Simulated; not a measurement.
# MgNb2O6 (Pbcn) as a reference phase

Wanted: MgNb2O6 (Pbcn) at rest, in the settings of the defect cells.

Program: an electronic-structure code. Level of theory: plane-wave PAW DFT, r2SCAN; relaxation of a reference phase for chemical potentials; PAW set soft_1. Results are calculated unless marked as measured.

## (1) The structure

The structure is orthorhombic, space group Pbcn (No. 60). The conventional cell has a = 14.295 Å, b = 5.746 Å, c = 5.063 Å, α = 90.00°, β = 90.00°, γ = 90.00°. Nearest to Mg lie 6 O at 2.07 to 2.12 Å. Nearest to Nb lie 6 O at 1.83 to 2.32 Å. Nearest to O lie 3 Nb at 1.97 to 2.32 Å. Nearest to O lie 1 Nb at 1.83 Å and 2 Mg at 2.07 to 2.12 Å. Nearest to O lie 2 Nb at 1.94 to 2.10 Å and 1 Mg at 2.09 Å. Farther neighbours and most contacts between anions are not listed.

## (2) Reference phase

Cell and atoms are relaxed together, until forces and stress fall under their thresholds.

The input, r2scan/input.yaml:

```yaml
crystal:
  lattice:
    - [14.2945612, 0.0, 0.0]
    - [0.0, 5.7458068, 0.0]
    - [0.0, 0.0, 5.0626525]
  atoms:
    - { symbol: Mg, position: [0.0, 0.83564898, 0.75] }
    - { symbol: Mg, position: [0.5, 0.66435102, 0.25] }
    - { symbol: Mg, position: [0.0, 0.16435102, 0.25] }
    - { symbol: Mg, position: [0.5, 0.33564898, 0.75] }
    - { symbol: Nb, position: [0.34072816, 0.81520547, 0.75163364] }
    - { symbol: Nb, position: [0.15927184, 0.68479453, 0.25163364] }
    - { symbol: Nb, position: [0.65927184, 0.81520547, 0.74836636] }
    - { symbol: Nb, position: [0.84072816, 0.68479453, 0.24836636] }
    - { symbol: Nb, position: [0.15927184, 0.31520547, 0.75163364] }
    - { symbol: Nb, position: [0.34072816, 0.18479453, 0.25163364] }
    - { symbol: Nb, position: [0.84072816, 0.31520547, 0.74836636] }
    - { symbol: Nb, position: [0.65927184, 0.18479453, 0.24836636] }
    - { symbol: O, position: [0.75577446, 0.37679776, 0.42045537] }
    - { symbol: O, position: [0.74422554, 0.12320224, 0.92045537] }
    - { symbol: O, position: [0.24422554, 0.37679776, 0.07954463] }
    - { symbol: O, position: [0.25577446, 0.12320224, 0.57954463] }
    - { symbol: O, position: [0.24422554, 0.62320224, 0.57954463] }
    - { symbol: O, position: [0.25577446, 0.87679776, 0.07954463] }
    - { symbol: O, position: [0.75577446, 0.62320224, 0.92045537] }
    - { symbol: O, position: [0.74422554, 0.87679776, 0.42045537] }
    - { symbol: O, position: [0.5785535, 0.38669192, 0.08790836] }
    - { symbol: O, position: [0.9214465, 0.11330808, 0.58790836] }
    - { symbol: O, position: [0.4214465, 0.38669192, 0.41209164] }
    - { symbol: O, position: [0.0785535, 0.11330808, 0.91209164] }
    - { symbol: O, position: [0.90504705, 0.60608846, 0.57338983] }
    - { symbol: O, position: [0.59495295, 0.89391154, 0.07338983] }
    - { symbol: O, position: [0.09495295, 0.60608846, 0.92661017] }
    - { symbol: O, position: [0.40504705, 0.89391154, 0.42661017] }
    - { symbol: O, position: [0.09495295, 0.39391154, 0.42661017] }
    - { symbol: O, position: [0.40504705, 0.10608846, 0.92661017] }
    - { symbol: O, position: [0.90504705, 0.39391154, 0.07338983] }
    - { symbol: O, position: [0.59495295, 0.10608846, 0.57338983] }
    - { symbol: O, position: [0.9214465, 0.88669192, 0.08790836] }
    - { symbol: O, position: [0.5785535, 0.61330808, 0.58790836] }
    - { symbol: O, position: [0.0785535, 0.88669192, 0.41209164] }
    - { symbol: O, position: [0.4214465, 0.61330808, 0.91209164] }
basis:
  ecutwfc: 500
  xc_grid: 2
hamiltonian:
  xc: r2scan
  pseudopotentials: { kind: paw, paw: { folder: soft_1 } }
kpoints:
  mp_grid: { grid: [2, 5, 5] }
scf:
  occupations: { method: fermi_dirac, width: 0.01 }
  max_iter: 150
output:
  forces: true
  stress: true
relax:
  f_tol: 0.01
  max_steps: 60
  cell: {}
checkpoint:
  write: "../r2scan.run"
  compress: false
  write_wavefunctions: false
  write_every: 100000
```

The run is started by

```bash
> dft run input.yaml --threads 4 --pin off --max-ram 6594MiB --backend cpu --events-out ev --progress --plain --runs-dir out
```

Numbers of over 12 decimals in the logs are rounded to 6 here.

Log:

```text
[... repeated set-up lines and file paths are left out, and long positions are rounded to six places ...]
Engine: dft, aarch64-unknown-linux-gnu
Pseudopotentials: kind: paw
Pseudopotential: Mg, paw, valence charge 10, recommended cutoff 500 eV (meta_gga), soft_1/Mg.paw
Pseudopotential: Nb, paw, valence charge 13, recommended cutoff 500 eV (meta_gga), soft_1/Nb.paw
Pseudopotential: O, paw, valence charge 6, recommended cutoff 500 eV (meta_gga), soft_1/O.paw
Functional definition: r2SCAN
  parameter k0 = 0.174
  parameter k1 = 0.065
  parameter a1 = 4.9479
  exchange = r2scan_x(k0 = k0, k1 = k1, a1 = a1)
  correlation = r2scan_c
Crystal: 36 atoms, lattice volume = 415.815 Å³
Basis set: ecut = 500 eV, 10575 PW (Γ), exchange–correlation on 216×90×80 points (8 copies of the dense FFT grid, shifted against one another)
Bands: 180, of which v1, the nominal top of the filled ones, is band 144 counted from 1 (143 counted from 0)
Symmetry: 8 space group operations
Space group: Pbcn (ITA 60), of the structure as read, at distance tolerance 7.5e-5 Å
k-points: 18 of 50
Non-local potential: Mg, projectors of the file, l = 0: 3, l = 1: 2, l = 2: 1
Non-local potential: Nb, projectors of the file, l = 0: 3, l = 1: 2, l = 2: 2, l = 3: 1
Non-local potential: O, projectors of the file, l = 0: 2, l = 1: 2, l = 2: 1
PAW form: soft (Blöchl's): semilocal exchange-correlation on the pseudo side does not see the compensation charge
PAW frozen core: Mg, regenerated for the run's functional (the file was generated under x = pbe(κ = 0.804, μ = 0.219515), c = pbe(β = 0.066725))
PAW frozen core: Nb, regenerated for the run's functional (the file was generated under x = pbe(κ = 0.804, μ = 0.219515), c = pbe(β = 0.066725))
PAW frozen core: O, regenerated for the run's functional (the file was generated under x = pbe(κ = 0.804, μ = 0.219515), c = pbe(β = 0.066725))
PAW one-centre angular grid: Mg, 302 points (default); XC on 224 Gauss nodes
PAW one-centre angular grid: Nb, 590 points (default); XC on 160 Gauss nodes
PAW one-centre angular grid: O, 302 points (default); XC on 160 Gauss nodes
Initial density: superposition of atomic densities (chi_scale 0.1, normalization cell, long waves kept (reshape's long-wave potential 0.01 eV rms))
Initial wavefunctions: pseudopotential atomic-orbital guess
Functional: x = r2scan, c = r2scan; τ floored in thin density (d = 2e-4 eV/Å³)
SCF iter   1: F=—  HF=-57912.819902 eV  |F-HF|=—  |Δ(HF+E_count)|=         —  Δρ=1.06e-1  dr2=5.67e1  dr2_τ=5.53e0  ethr=3.10e-3  ⟨swp⟩=6.0  Hψ=11261  notcnv=0  defer=55
preconditioner: auto → Resta (q_TF=auto, 2.566 Å⁻¹)  ε∞=4.7  [insulator: Δε(μ)=5.350 eV  Ē_g=13.100 eV  σ=0.010 eV  W_gap=1.00  n_scr=122 (ndim 8)  ℏωp=25.2 eV  f_vac=0.000  D(μ)=0.00/eV (n_scr^D=0)  ε∞_Penn≈4.7]
SCF iter   2: F=—  HF=-57904.942824 eV  |F-HF|=—  |Δ(HF+E_count)|=    7.88e0  Δρ=5.12e-2  dr2=4.33e0  dr2_τ=2.83e0  ethr=3.10e-3  ⟨swp⟩=3.0  Hψ=6412  notcnv=0  defer=493
SCF iter   3: F=—  HF=-57905.624375 eV  |F-HF|=—  |Δ(HF+E_count)|=   6.82e-1  Δρ=2.48e-2  dr2=1.61e0  dr2_τ=1.13e-1  ethr=1.50e-3  ⟨swp⟩=2.0  Hψ=4198  notcnv=0  defer=241
automatic band count: iteration 3 solves 166 bands in place of 180: the levels show a gap, and the empty bands left out lie too high to hold charge; the band table lists the bands solved (type scf.n_extra_bands for more)
SCF iter   4: F=—  HF=-57905.987543 eV  |F-HF|=—  |Δ(HF+E_count)|=   3.63e-1  Δρ=6.09e-3  dr2=1.97e-1  dr2_τ=1.56e-2  ethr=5.59e-4  ⟨swp⟩=2.0  Hψ=5278  notcnv=0  defer=241
SCF iter   5: F=—  HF=-57905.966839 eV  |F-HF|=—  |Δ(HF+E_count)|=   2.07e-2  Δρ=2.32e-3  dr2=1.87e-2  dr2_τ=2.62e-3  ethr=6.85e-5  ⟨swp⟩=2.2  Hψ=4685  notcnv=0  defer=242
SCF iter   6: F=—  HF=-57905.966707 eV  |F-HF|=—  |Δ(HF+E_count)|=   1.31e-4  Δρ=6.81e-4  dr2=2.41e-3  dr2_τ=2.32e-4  ethr=6.49e-6  ⟨swp⟩=2.0  Hψ=4593  notcnv=0  defer=242
SCF iter   7: F=—  HF=-57905.966750 eV  |F-HF|=—  |Δ(HF+E_count)|=   4.31e-5  Δρ=1.83e-4  dr2=2.15e-4  dr2_τ=2.96e-5  ethr=8.38e-7  ⟨swp⟩=2.0  Hψ=4927  notcnv=0  defer=242
SCF iter   8: F=—  HF=-57905.966745 eV  |F-HF|=—  |Δ(HF+E_count)|=   5.48e-6  Δρ=7.78e-5  dr2=3.21e-5  dr2_τ=1.93e-6  ethr=7.48e-8  ⟨swp⟩=2.0  Hψ=4042  notcnv=0  defer=242
SCF iter   9: F=—  HF=-57905.966816 eV  |F-HF|=—  |Δ(HF+E_count)|=   7.12e-5  Δρ=5.99e-5  dr2=1.27e-5  dr2_τ=1.32e-6  ethr=1.11e-8  ⟨swp⟩=2.0  Hψ=4454  notcnv=0  defer=242
SCF iter  10: F=—  HF=-57905.966814 eV  |F-HF|=—  |Δ(HF+E_count)|=   2.02e-6  Δρ=6.21e-6  dr2=1.33e-7  dr2_τ=8.63e-9  ethr=4.40e-9  ⟨swp⟩=2.0  Hψ=4320  notcnv=0  defer=242
SCF iter  11: F=-57905.966814 eV  HF=-57905.966814 eV  |F-HF|=2.77e-9  |Δ(HF+E_count)|=   8.54e-8  Δρ=1.89e-6  dr2=1.08e-8  dr2_τ=1.75e-9  ethr=3.47e-11  ⟨swp⟩=4.0  Hψ=10029  notcnv=0
SCF 1 converged in 11 iterations: F = -57905.966814 eV  dr2 = 1.08e-8
  greatest PAW one-centre occupation: 1.001 electrons in one spin orbital (limit 2), on the Nb atom at site 11 (counted from 0), in its partial waves of l = 0
relax step   1: F+E_penalty+E_count = -57905.96681418 eV  Δ(F+E_penalty+E_count) = +0.000e0 eV  max|allowed force component| = 6.083e-1 eV/Å  Δτ_max = 0.0000 Å  P = -5.715 GPa  Ω = 415.815 Å³  (11 SCF iters, dr2 threshold 1.00e-7 eV, accepted)
[... the SCF cycles and remarks between the steps are left out from here to the last step ...]
relax step   2: F+E_penalty+E_count = -57906.20676922 eV  Δ(F+E_penalty+E_count) = -2.400e-1 eV  max|allowed force component| = 1.423e-1 eV/Å  Δτ_max = 0.0212 Å  P = +0.747 GPa  Ω = 406.947 Å³  energy of the carried Pulay correction = +6.282e-3 eV  (7 SCF iters, dr2 threshold 3.60e-6 eV, accepted)
relax step   3: F+E_penalty+E_count = -57906.21483286 eV  Δ(F+E_penalty+E_count) = -8.064e-3 eV  max|allowed force component| = 5.538e-2 eV/Å  Δτ_max = 0.0075 Å  P = +0.057 GPa  Ω = 408.390 Å³  energy of the carried Pulay correction = +5.244e-3 eV  (6 SCF iters, dr2 threshold 1.75e-6 eV, accepted)
relax step   4: F+E_penalty+E_count = -57906.21552059 eV  Δ(F+E_penalty+E_count) = -6.877e-4 eV  max|allowed force component| = 2.295e-2 eV/Å  Δτ_max = 0.0019 Å  P = -0.013 GPa  Ω = 408.774 Å³  energy of the carried Pulay correction = +4.969e-3 eV  (6 SCF iters, dr2 threshold 1.92e-7 eV, accepted)
relax step   5: F+E_penalty+E_count = -57906.21570822 eV  Δ(F+E_penalty+E_count) = -1.876e-4 eV  max|allowed force component| = 8.924e-3 eV/Å  Δτ_max = 0.0016 Å  P = -0.019 GPa  Ω = 408.972 Å³  energy of the carried Pulay correction = +4.827e-3 eV  (7 SCF iters, dr2 threshold 3.29e-8 eV, accepted)
Initial wavefunctions: pseudopotential atomic-orbital guess (no wavefunctions were taken with the density)
iter 1 solved again at ethr=2.55e-8 eV; its pass at ethr=3.10e-3 eV (dr2=7.36e-5 eV) is discarded
SCF iter   1: F=—  HF=-57906.210704 eV  |F-HF|=—  |Δ(HF+E_count)|=         —  Δρ=6.04e-5  dr2=1.46e-6  dr2_τ=7.69e-6  ethr=2.55e-8  ⟨swp⟩=4.3  Hψ=23390  notcnv=0
SCF iter   2: F=—  HF=-57906.210765 eV  |F-HF|=—  |Δ(HF+E_count)|=   6.10e-5  Δρ=3.17e-5  dr2=4.31e-7  dr2_τ=5.09e-7  ethr=5.07e-10  ⟨swp⟩=2.4  Hψ=5417  notcnv=0
SCF iter   3: F=—  HF=-57906.210765 eV  |F-HF|=—  |Δ(HF+E_count)|=   8.43e-7  Δρ=5.75e-6  dr2=1.04e-7  dr2_τ=1.91e-8  ethr=1.50e-10  ⟨swp⟩=2.0  Hψ=5008  notcnv=0
SCF iter   4: F=—  HF=-57906.210765 eV  |F-HF|=—  |Δ(HF+E_count)|=   1.65e-8  Δρ=7.98e-7  dr2=1.20e-9  dr2_τ=2.97e-10  ethr=3.61e-11  ⟨swp⟩=2.3  Hψ=4765  notcnv=0
SCF iter   5: F=-57906.210765 eV  HF=-57906.210765 eV  |F-HF|=7.28e-12  |Δ(HF+E_count)|=   1.26e-9  Δρ=2.76e-7  dr2=2.22e-10  dr2_τ=3.82e-11  ethr=1.00e-12  ⟨swp⟩=4.2  Hψ=10679  notcnv=0
SCF 6 converged in 5 iterations: F = -57906.210765 eV  dr2 = 2.22e-10
relax step   6: F+E_penalty+E_count = -57906.21076538 eV  Δ(F+E_penalty+E_count) = +4.943e-3 eV  max|allowed force component| = 8.931e-3 eV/Å  Δτ_max = 0.0000 Å  P = -0.011 GPa  Ω = 408.972 Å³  stress off target by 3.31e-2 GPa  SCF on the basis re-selected at this cell (its energy is not comparable with the rows above)  (5 SCF iters)
basis re-selected at this cell: Δ(F+E_penalty+E_count) = +4.943e-3 eV, ΔP = +0.008 GPa vs the last step (what re-selecting the basis moved, of the pressure what is left beyond the Pulay correction that the steps carried, after the strain that the cell walked [...]
SCF converged after 5 iterations
Free energy (F): -57906.210765 eV
Harris-Foulkes:  -57906.210765 eV  (|F-HF|=7.28e-12)
Internal energy: -57906.210765 eV  (E = F + TS)
E sigma→0 (E₀):  -57906.210765 eV
Fermi energy:    9.969045 eV
--- Per-component energies (eV) ---
  E_band       = -2843.222711
  E_kinetic    = 7344.681112
  E_local      = -21073.082307  (includes V_loc(G=0)·N_el)
  E_nonlocal   = 2730.782869
  E_hartree    = 7259.771888
  E_xc         = -3096.113364
  E_vxc        = -4396.336027  (∫ρ·V_xc dr)
  E_paw        = -29951.172647  (= ΣΔE_a)
  E_vpaw       = -2248.381200  (= ΣTr[D̂ρ^β])
  E_aug_tail   = 0.006570  (compensation charges beyond the density's cutoff)
  E_vtau       = 279.561817  (kinetic-family band-sum trace: ∫τ·v_τ [+ j·A + Jᵃ·Aᵃ] dr)
  E_ewald      = -21118.674025
  E_core_change = -2.410861  (= ΣΔE_core)
  E_smearing   = -0.000000  (= −TS)
  E_closure    = -0.000000  (closes the sum)
  Σ components = -57906.210765   (vs F -57906.210765, Δ=0.00e0)
--- Forces (eV/Å), atoms counted from 1 ---
  atom   1  Mg    -0.00000000    -0.00893058    -0.00000000
  atom   2  Mg    -0.00000000     0.00893058    -0.00000000
  atom   3  Mg     0.00000000     0.00893058     0.00000000
  atom   4  Mg     0.00000000    -0.00893058     0.00000000
  atom   5  Nb    -0.00551295    -0.00705404    -0.00437379
  atom   6  Nb     0.00551295     0.00705404    -0.00437379
  atom   7  Nb     0.00551295    -0.00705404     0.00437379
  atom   8  Nb    -0.00551295     0.00705404     0.00437379
  atom   9  Nb     0.00551295    -0.00705404    -0.00437379
  atom  10  Nb    -0.00551295     0.00705404    -0.00437379
  atom  11  Nb    -0.00551295    -0.00705404     0.00437379
  atom  12  Nb     0.00551295     0.00705404     0.00437379
  atom  13  O     -0.00130653    -0.00214761    -0.00101126
  atom  14  O      0.00130653     0.00214761    -0.00101126
  atom  15  O      0.00130653    -0.00214761     0.00101126
  atom  16  O     -0.00130653     0.00214761     0.00101126
  atom  17  O      0.00130653     0.00214761     0.00101126
  atom  18  O     -0.00130653    -0.00214761     0.00101126
  atom  19  O     -0.00130653     0.00214761    -0.00101126
  atom  20  O      0.00130653    -0.00214761    -0.00101126
  atom  21  O     -0.00105304     0.00397384    -0.00228570
  atom  22  O      0.00105304    -0.00397384    -0.00228570
  atom  23  O      0.00105304     0.00397384     0.00228570
  atom  24  O     -0.00105304    -0.00397384     0.00228570
  atom  25  O     -0.00072096    -0.00008732     0.00035471
  atom  26  O      0.00072096     0.00008732     0.00035471
  atom  27  O      0.00072096    -0.00008732    -0.00035471
  atom  28  O     -0.00072096     0.00008732    -0.00035471
  atom  29  O      0.00072096     0.00008732    -0.00035471
  atom  30  O     -0.00072096    -0.00008732    -0.00035471
  atom  31  O     -0.00072096     0.00008732     0.00035471
  atom  32  O      0.00072096    -0.00008732     0.00035471
  atom  33  O      0.00105304     0.00397384    -0.00228570
  atom  34  O     -0.00105304    -0.00397384    -0.00228570
  atom  35  O     -0.00105304     0.00397384     0.00228570
  atom  36  O      0.00105304    -0.00397384     0.00228570
  max |Σ_I F_I| component: 1.73e-18 eV/Å
--- Stress (GPa, compression-positive) ---
       -0.033140       0.000000      -0.000000
        0.000000       0.000810       0.000000
       -0.000000       0.000000      -0.001538
  P = ⅓ Tr σ = -0.0113 GPa (-0.113 kbar)
--- Relaxed structure (5 steps of the walk, 5 accepted, 1 SCFs on fresh bases) ---
  F+E_penalty+E_count = -57906.21076538 eV   max|allowed force component| = 8.931e-3 eV/Å   (the final SCF, on the basis selected at the relaxed cell)
  cell:  # Å, volume = 408.9717 Å³
    - [14.220575, 0, 0]
    - [0, 5.718381, 0]
    - [0, 0, 5.029248]
  atoms:
    - { symbol: Mg, position: [0, 0.834603, 0.75] }
    - { symbol: Mg, position: [0.5, 0.665397, 0.25] }
    - { symbol: Mg, position: [0, 0.165397, 0.25] }
    - { symbol: Mg, position: [0.5, 0.334603, 0.75] }
    - { symbol: Nb, position: [0.340301, 0.816177, 0.752201] }
    - { symbol: Nb, position: [0.159699, 0.683823, 0.252201] }
    - { symbol: Nb, position: [0.659699, 0.816177, 0.747799] }
    - { symbol: Nb, position: [0.840301, 0.683823, 0.247799] }
    - { symbol: Nb, position: [0.159699, 0.316177, 0.752201] }
    - { symbol: Nb, position: [0.340301, 0.183823, 0.252201] }
    - { symbol: Nb, position: [0.840301, 0.316177, 0.747799] }
    - { symbol: Nb, position: [0.659699, 0.183823, 0.247799] }
    - { symbol: O, position: [0.755601, 0.375007, 0.420035] }
    - { symbol: O, position: [0.744399, 0.124993, 0.920035] }
    - { symbol: O, position: [0.244399, 0.375007, 0.079965] }
    - { symbol: O, position: [0.255601, 0.124993, 0.579965] }
    - { symbol: O, position: [0.244399, 0.624993, 0.579965] }
    - { symbol: O, position: [0.255601, 0.875007, 0.079965] }
    - { symbol: O, position: [0.755601, 0.624993, 0.920035] }
    - { symbol: O, position: [0.744399, 0.875007, 0.420035] }
    - { symbol: O, position: [0.579305, 0.384427, 0.090561] }
    - { symbol: O, position: [0.920695, 0.115573, 0.590561] }
    - { symbol: O, position: [0.420695, 0.384427, 0.409439] }
    - { symbol: O, position: [0.079305, 0.115573, 0.909439] }
    - { symbol: O, position: [0.904149, 0.605155, 0.571159] }
    - { symbol: O, position: [0.595851, 0.894845, 0.071159] }
    - { symbol: O, position: [0.095851, 0.605155, 0.928841] }
    - { symbol: O, position: [0.404149, 0.894845, 0.428841] }
    - { symbol: O, position: [0.095851, 0.394845, 0.428841] }
    - { symbol: O, position: [0.404149, 0.105155, 0.928841] }
    - { symbol: O, position: [0.904149, 0.394845, 0.071159] }
    - { symbol: O, position: [0.595851, 0.105155, 0.571159] }
    - { symbol: O, position: [0.920695, 0.884427, 0.090561] }
    - { symbol: O, position: [0.579305, 0.615573, 0.590561] }
    - { symbol: O, position: [0.079305, 0.884427, 0.409439] }
    - { symbol: O, position: [0.420695, 0.615573, 0.909439] }
```

The job ended after 5.1 min (4 threads of Arm Neoverse V1, shared host; peak memory 3 GiB).

Step by step:

```csv
step,energy less that of the first step (eV),largest force component (eV/Å),pressure (GPa),volume (Å³)
1,0.0000,0.6083,-5.71,415.81
2,-0.2400,0.1423,0.75,406.95
3,-0.2480,0.0554,0.06,408.39
4,-0.2487,0.0229,-0.01,408.77
5,-0.2489,0.0089,-0.02,408.97
6*,-0.2440,0.0089,-0.01,408.97
```

Relaxation steps marked * repeat the geometry before them on a plane-wave basis chosen anew for their cell, so energy and pressure can jump there.

The run keeps the 8 symmetry operations that it works with, so distortions that break them were not tested.

```csv
"conventional cell, symmetrised",before,after,change
a (Å),14.295,14.221,-0.5 %
b (Å),5.746,5.718,-0.5 %
c (Å),5.063,5.029,-0.7 %
volume (Å³/atom),11.55,11.36,-1.6 %
```

The atoms that moved most (Å, as changes of fractional coordinates times the final cell):

```csv
atom,dx,dy,dz,length
O21,0.011,-0.013,0.013,0.021
O34,0.011,0.013,0.013,0.021
O33,-0.011,-0.013,0.013,0.021
O23,-0.011,-0.013,-0.013,0.021
O36,-0.011,0.013,-0.013,0.021
O22,-0.011,0.013,0.013,0.021
O35,0.011,-0.013,-0.013,0.021
O24,0.011,0.013,-0.013,0.021
```

The relaxed structure:

```xyz
36
Lattice="14.2206 0.0000 0.0000 0.0000 5.7184 0.0000 0.0000 0.0000 5.0292" Properties=species:S:1:pos:R:3 pbc="T T T"
Mg    0.0000    4.7726    3.7719
Mg    7.1103    3.8050    1.2573
Mg    0.0000    0.9458    1.2573
Mg    7.1103    1.9134    3.7719
Nb    4.8393    4.6672    3.7830
Nb    2.2710    3.9104    1.2684
Nb    9.3813    4.6672    3.7609
Nb   11.9496    3.9104    1.2462
Nb    2.2710    1.8080    3.7830
Nb    4.8393    1.0512    1.2684
Nb   11.9496    1.8080    3.7609
Nb    9.3813    1.0512    1.2462
O    10.7451    2.1444    2.1125
O    10.5858    0.7148    4.6271
O     3.4755    2.1444    0.4022
O     3.6348    0.7148    2.9168
O     3.4755    3.5739    2.9168
O     3.6348    5.0036    0.4022
O    10.7451    3.5739    4.6271
O    10.5858    5.0036    2.1125
O     8.2381    2.1983    0.4555
O    13.0928    0.6609    2.9701
O     5.9825    2.1983    2.0592
O     1.1278    0.6609    4.5738
O    12.8575    3.4605    2.8725
O     8.4733    5.1171    0.3579
O     1.3631    3.4605    4.6714
O     5.7472    5.1171    2.1567
O     1.3631    2.2579    2.1567
O     5.7472    0.6013    4.6714
O    12.8575    2.2579    0.3579
O     8.4733    0.6013    2.8725
O    13.0928    5.0575    0.4555
O     8.2381    3.5201    2.9701
O     1.1278    5.0575    2.0592
O     5.9825    3.5201    4.5738
```

Numbers from this step:

```
energy per atom on the program's zero : -1608.5059 eV
```

The relaxation ends with a largest force component of 0.0089 eV/Å and a pressure of -0.01 GPa.

## (3) Results

- formation energy from Mg (hcp), Nb (bcc) and O (O2 molecule): -2.988 eV/atom
- volume per atom, start and end: 11.55 and 11.36 Å³
- cell vectors at the end, lengths: 14.221, 5.718, 5.029 Å

What this shows: The cell shrank by 1.6 % in volume. First to last step the energy falls by 0.244 eV, across changes of basis; the largest move, 0.021 Å, is that of O21 and 7 other atoms alike. The energy per atom is on the program's own zero and has a meaning only in differences between runs alike.

[Logs are printed without paths, hosts, clocks, repeated set-up lines and the standing remarks that a program may print on its own settings, such as how far it seeks lower states.]

[Elemental Th, Pa, Ac and Ra were run at their measured lattice, without relaxation.]

[Hosts, paths, dates, database ids (printed as entryN), source tags and the programs' standing remarks are cut or masked in the printed files.]
